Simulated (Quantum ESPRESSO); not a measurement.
**Angle-resolved view of monolayer T-TaS2**

Aim: the bands that angle-resolved photoemission would see on monolayer T-TaS2, and the vacuum level. The plain 1×1 cell leaves out the charge-density wave that the real sheet forms.

Method: DFT, PBE, plane waves, ultrasoft GBRV pseudopotentials, scalar-relativistic, in the first sound run; inputs show where later runs differ, in Quantum ESPRESSO 7.5.

### 1. The starting structure

Symmetry: P-3m1, No. 164, trigonal system. The conventional cell has a = 3.350 Å, b = 3.350 Å, c = 5.860 Å, α = 90.00°, β = 90.00°, γ = 120.00°. Ta has 6 S at 2.43 Å nearest. S has 3 Ta at 2.43 Å nearest. Farther neighbours and most contacts between anions are not listed.

Coordinates:

```cif
data_structure
_symmetry_space_group_name_H-M 'P 1'
_symmetry_Int_Tables_number 1
_cell_length_a 3.3500
_cell_length_b 3.3500
_cell_length_c 5.8600
_cell_angle_alpha 90.000
_cell_angle_beta 90.000
_cell_angle_gamma 120.000
_cell_volume 56.95
loop_
_atom_site_label
_atom_site_type_symbol
_atom_site_fract_x
_atom_site_fract_y
_atom_site_fract_z
_atom_site_occupancy
Ta1 Ta 0.00000 0.00000 0.00000 1
S2 S 0.66667 0.33333 0.75000 1
S3 S 0.33333 0.66667 0.25000 1
```

### 2. The crystal that the slab is cut from: self-consistent run

The crystal itself, as given and without relaxation, is the reference for what the surface changes.

The input, scf.in:

```
&control
  calculation = 'scf'
  prefix = 'pes'
  outdir = './tmp'
  pseudo_dir = './pp'
  tprnfor = .true.
  tstress = .true.
/
&system
  ibrav = 0
  nat = 3
  ntyp = 2
  ecutwfc = 40.0
  ecutrho = 200.0
  occupations = 'smearing'
  nbnd = 25
  smearing = 'fd'
  degauss = 0.00147
/
&electrons
  conv_thr = 1.8e-08
  mixing_beta = 0.5
  electron_maxstep = 120
/
ATOMIC_SPECIES
Ta 180.9479 ta_pbe_v1.uspp.F.UPF
S 32.0600 s_pbe_v1.4.uspp.F.UPF
CELL_PARAMETERS angstrom
 3.350000000 0.000000000 0.000000000
 -1.675000000 2.901185103 0.000000000
 0.000000000 0.000000000 5.860000000
ATOMIC_POSITIONS crystal
Ta 0.000000000 0.000000000 0.000000000
S 0.666666667 0.333333333 0.750000000
S 0.333333333 0.666666667 0.250000000
K_POINTS automatic
12 12 6 0 0 0
```

Command:

```sh
> OMP_NUM_THREADS=1 mpirun -n 4 pw.x -nk 4 -in scf.in > scf.out
```

The log of the run:

```text
Program PWSCF v.7.5 starts

     This program is part of the open-source Quantum ESPRESSO suite
     for quantum simulation of materials; please cite
         "P. Giannozzi et al., J. Phys.:Condens. Matter 21 395502 (2009);
         "P. Giannozzi et al., J. Phys.:Condens. Matter 29 465901 (2017);
         "P. Giannozzi et al., J. Chem. Phys. 152 154105 (2020);
          URL
     in publications or presentations arising from this work. More details at

     Parallel version (MPI & OpenMP), running on       4 processor cores
     Number of MPI processes:                 4
     Threads/MPI process:                     1

     MPI processes distributed on     1 nodes
     293925 MiB available memory on the printing compute node when the environment starts

     Current dimensions of program PWSCF are:
     Max number of different atomic species (ntypx) = 10
     Max number of k-points (npk) =  40000
     Max angular momentum in pseudopotentials (lmaxx) =  4
     Message from routine setup:
     using ibrav=0 with symmetry is DISCOURAGED, use correct ibrav instead

     K-points division:     npool     =       4
     Subspace diagonalization in iterative solution of the eigenvalue problem:
     a serial algorithm will be used

     G-vector sticks info
     --------------------
     sticks:   dense  smooth     PW     G-vecs:    dense   smooth      PW
     Sum         559     439    139                18343    13155    2275

     Using Slab Decomposition

     bravais-lattice index     =            0
     lattice parameter (alat)  =       6.3306  a.u.
     unit-cell volume          =     384.3390 (a.u.)^3
     number of atoms/cell      =            3
     number of atomic types    =            2
     number of electrons       =        25.00
     number of Kohn-Sham states=           25
     kinetic-energy cutoff     =      40.0000  Ry
     charge density cutoff     =     200.0000  Ry
     scf convergence threshold =      1.8E-08
     mixing beta               =       0.5000
     number of iterations used =            8  plain     mixing
     Exchange-correlation=  SLA  PW   PBX  PBC
                           (   1   4   3   4   0   0   0)

     celldm(1)=   6.330583  celldm(2)=   0.000000  celldm(3)=   0.000000
     celldm(4)=   0.000000  celldm(5)=   0.000000  celldm(6)=   0.000000

     crystal axes: (cart. coord. in units of alat)
               a(1) = (   1.000000   0.000000   0.000000 )
               a(2) = (  -0.500000   0.866025   0.000000 )
               a(3) = (   0.000000   0.000000   1.749254 )

     reciprocal axes: (cart. coord. in units 2 pi/alat)
               b(1) = (  1.000000  0.577350 -0.000000 )
               b(2) = (  0.000000  1.154701  0.000000 )
               b(3) = (  0.000000 -0.000000  0.571672 )

     PseudoPot. # 1 for Ta read from file:
     ./pp/ta_pbe_v1.uspp.F.UPF
     Pseudo is Ultrasoft + core correction, Zval = 13.0
     Generated by new atomic code, or converted to UPF format
     Using radial grid of  921 points,  7 beta functions with:
                l(1) =   0
                l(2) =   0
                l(3) =   1
                l(4) =   1
                l(5) =   2
                l(6) =   2
                l(7) =   3
     Q(r) pseudized with  6 coefficients,  rinner =    1.300   1.300   1.300
                                                       1.300   1.300   1.300
                                                       1.300

     PseudoPot. # 2 for S  read from file:
     ./pp/s_pbe_v1.4.uspp.F.UPF
     Pseudo is Ultrasoft + core correction, Zval =  6.0
     Generated by new atomic code, or converted to UPF format
     Using radial grid of  907 points,  6 beta functions with:
                l(1) =   0
                l(2) =   0
                l(3) =   1
                l(4) =   1
                l(5) =   2
                l(6) =   2
     Q(r) pseudized with  8 coefficients,  rinner =    1.300   1.300   1.300
                                                       1.300   1.300

     atomic species   valence    mass     pseudopotential
     Ta               13.00   180.94790     Ta( 1.00)
     S                 6.00    32.06000     S ( 1.00)

     12 Sym. Ops., with inversion, found

   Cartesian axes

     site n.     atom                  positions (alat units)
         1        Ta     tau(   1) = (   0.0000000   0.0000000   0.0000000  )
         2        S      tau(   2) = (   0.5000000   0.2886751   1.3119403  )
         3        S      tau(   3) = (  -0.0000000   0.5773503   0.4373134  )

     number of k points=   100  Fermi-Dirac smearing, width (Ry)=  0.0015

     Number of k-points >= 100: set verbosity='high' to print them.

     Dense  grid:    18343 G-vectors     FFT dimensions: (  30,  30,  50)

     Smooth grid:    13155 G-vectors     FFT dimensions: (  25,  25,  45)

     Estimated max dynamical RAM per process >      59.91 MB

     Estimated total dynamical RAM >     226.22 MB

     Initial potential from superposition of free atoms

     starting charge      24.9988, renormalised to      25.0000

     negative rho (up, down):  9.175E-02 0.000E+00
     Starting wfcs are   21 randomized atomic wfcs +    4 random wfcs

     total cpu time spent up to now is        2.6 secs

     per-process dynamical memory:    39.1 Mb

     Self-consistent Calculation

     iteration #  1     ecut=    40.00 Ry     beta= 0.50
     Davidson diagonalization with overlap
     ethr =  1.00E-02,  avg # of iterations =  6.1

     Threshold (ethr) on eigenvalues was too large:
     Diagonalizing with lowered threshold

     Davidson diagonalization with overlap
     ethr =  5.33E-04,  avg # of iterations =  1.4

     negative rho (up, down):  9.335E-02 0.000E+00

     total cpu time spent up to now is        8.0 secs

     total energy              =    -190.26269322 Ry
     estimated scf accuracy    <       0.13525124 Ry

     iteration #  2     ecut=    40.00 Ry     beta= 0.50
     Davidson diagonalization with overlap
     ethr =  5.41E-04,  avg # of iterations =  2.1

     negative rho (up, down):  9.428E-02 0.000E+00

     total cpu time spent up to now is        9.6 secs

     total energy              =    -190.27781579 Ry
     estimated scf accuracy    <       0.05496832 Ry

     iteration #  3     ecut=    40.00 Ry     beta= 0.50
     Davidson diagonalization with overlap
     ethr =  2.20E-04,  avg # of iterations =  2.4

     negative rho (up, down):  9.492E-02 0.000E+00

     total cpu time spent up to now is       11.2 secs

     total energy              =    -190.29108350 Ry
     estimated scf accuracy    <       0.02410248 Ry

     iteration #  4     ecut=    40.00 Ry     beta= 0.50
     Davidson diagonalization with overlap
     ethr =  9.64E-05,  avg # of iterations =  1.5

     negative rho (up, down):  9.577E-02 0.000E+00

     total cpu time spent up to now is       12.6 secs

     total energy              =    -190.29445045 Ry
     estimated scf accuracy    <       0.00069902 Ry

     iteration #  5     ecut=    40.00 Ry     beta= 0.50
     Davidson diagonalization with overlap
     ethr =  2.80E-06,  avg # of iterations =  6.5

     negative rho (up, down):  9.584E-02 0.000E+00

     total cpu time spent up to now is       14.6 secs

     total energy              =    -190.29448277 Ry
     estimated scf accuracy    <       0.00002794 Ry

     iteration #  6     ecut=    40.00 Ry     beta= 0.50
     Davidson diagonalization with overlap
     ethr =  1.12E-07,  avg # of iterations =  2.2

     negative rho (up, down):  9.587E-02 0.000E+00

     total cpu time spent up to now is       16.2 secs

     total energy              =    -190.29449132 Ry
     estimated scf accuracy    <       0.00000242 Ry

     iteration #  7     ecut=    40.00 Ry     beta= 0.50
     Davidson diagonalization with overlap
     ethr =  9.69E-09,  avg # of iterations =  3.9

     negative rho (up, down):  9.587E-02 0.000E+00

     total cpu time spent up to now is       17.9 secs

     total energy              =    -190.29449221 Ry
     estimated scf accuracy    <       0.00000010 Ry

     iteration #  8     ecut=    40.00 Ry     beta= 0.50
     Davidson diagonalization with overlap
     ethr =  3.95E-10,  avg # of iterations =  2.6

     negative rho (up, down):  9.587E-02 0.000E+00

     total cpu time spent up to now is       19.9 secs

     End of self-consistent calculation

     Number of k-points >= 100: set verbosity='high' to print the bands.

     the Fermi energy is    10.7177 ev

!    total energy              =    -190.29449224 Ry
     estimated scf accuracy    <          1.0E-09 Ry
     smearing contrib. (-TS)   =      -0.00019057 Ry
     internal energy E=F+TS    =    -190.29430167 Ry

     The total energy is F=E-TS. E is the sum of the following terms:
     one-electron contribution =     -60.12182988 Ry
     hartree contribution      =      39.82178739 Ry
     xc contribution           =     -59.28987297 Ry
     ewald contribution        =    -110.70438621 Ry

     convergence has been achieved in   8 iterations

     negative rho (up, down):  9.587E-02 0.000E+00

     Forces acting on atoms (cartesian axes, Ry/au):

     atom    1 type  1   force =     0.00000000    0.00000000    0.00000000
     atom    2 type  2   force =     0.00000000   -0.00000000   -0.04814953
     atom    3 type  2   force =    -0.00000000   -0.00000000    0.04814953

     Total force =     0.068094     Total SCF correction =     0.000039

     Computing stress (Cartesian axis) and pressure

     negative rho (up, down):  9.587E-02 0.000E+00
          total   stress  (Ry/bohr**3)                   (kbar)     P=       85.39
   0.00046908  -0.00000000   0.00000000           69.00       -0.00        0.00
   0.00000000   0.00046908   0.00000000            0.00       69.00        0.00
   0.00000000   0.00000000   0.00080323            0.00        0.00      118.16

     XML data file, charge density, pseudopotentials, collected wavefunctions

     Called by init_run:

     Called by electrons:

     Called by c_bands:

     Called by *egterg:

     Called by h_psi:
                                        0.00s GPU  (     994 calls)

     General routines

     Parallel routines

=------------------------------------------------------------------------------=
   JOB DONE.
=------------------------------------------------------------------------------=
```

Run time: 23 s. Hardware: 4 MPI ranks of Intel Xeon Platinum 8259CL at 2.50GHz (Skylake/Cascade Lake), shared host.

Numbers from this step:

| Item | Value |
| --- | --- |
| free energy | -2589.0885 eV |
| Fermi energy | 10.72 eV |
| pressure | 8.539 GPa |

The run ends at a pressure of 8.54 GPa, with forces up to 1.2 eV/Å.

(Continued in part 2 of 13.)

[Logs are printed without paths, hosts, clocks, repeated set-up lines and the standing remarks that a program may print on its own settings, such as how far it seeks lower states.]

[Hosts, paths, dates, database ids (printed as entryN), source tags and the programs' standing remarks are cut or masked in the printed files.]

[Maps of the electrostatic potential energy from the unnamed code leave out the sawtooth potential of an applied field or a dipole correction, so their vacuum need not be flat; work functions include it.]
